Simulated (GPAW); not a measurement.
Two runs on BaS (Fm-3m).

It takes space group Fm-3m (No. 225, cubic). Conventional cell: a = 6.387 Å, b = 6.387 Å, c = 6.387 Å, α = 90.00°, β = 90.00°, γ = 90.00°. Nearest to Ba lie 6 S at 3.19 Å. Nearest to S lie 6 Ba at 3.19 Å. Farther neighbours and most contacts between anions are not listed.

```
Ba S
1.0
     0.00000    3.19375    3.19375
     3.19375    0.00000    3.19375
     3.19375    3.19375    0.00000
Ba S
1 1
Direct
  0.00000 0.00000 0.00000
  0.50000 0.50000 0.50000
```

The cell and positions come from the Crystallography Open Database and are kept as given unless a step says otherwise. Spin-orbit coupling is left out unless a run names it.

The first (GPAW, G0W0 on PBE, PAW, 4×4×4 mesh, 271 bands, screening to 150 eV, Godby-Needs plasmon pole) moved the gap on the mesh from 2.13 eV to 3.45 eV.

What gap does the second give (GPAW, G0W0 on PBE, PAW, 4×4×4 mesh, 271 bands, screening to 150 eV, full frequency, Hilbert transform)?

3.47 eV, that is +0.02 eV from the first. These two treatments agree here; that need not hold for other pole counts or grids.

These stock PAW sets were not made for GW.

In the G0W0 run levels were corrected at 2 k points alone, so a gap called «on the mesh» is the least over those, and an edge elsewhere would be missed.

Measured cost of this study's runs, whether or not they are used above (GPAW, PBE, BaS, 2 atoms, k-mesh 4×4×4, cutoff 450 eV), all on 4 MPI ranks of Intel Xeon Platinum 8375C at 2.90GHz (Ice Lake), shared host:

| run | bands | screening cutoff | frequencies | wall time |
| --- | --- | --- | --- | --- |
| states at fixed density | 281 | – | – | 9.6 s |
| G0W0 | 271 | 150 eV | plasmon pole | 2.2 min |
| G0W0 | 271 | 150 eV | full frequency | 4.4 min |

Each time is that of one step. Some steps read the files of earlier runs, which need not all be listed here.

[Paths, hosts, dates, memory and timing lines, banners, echoed tables and standing remarks are left out of the program output.]

[Logs are printed without paths, hosts, clocks, repeated set-up lines and the standing remarks that a program may print on its own settings, such as how far it seeks lower states.]

[Runs of the session that timed out or met a known fault of the program may be left out.]

[Hosts, paths, dates, database ids (printed as entryN), source tags and the programs' standing remarks are cut or masked in the printed files.]
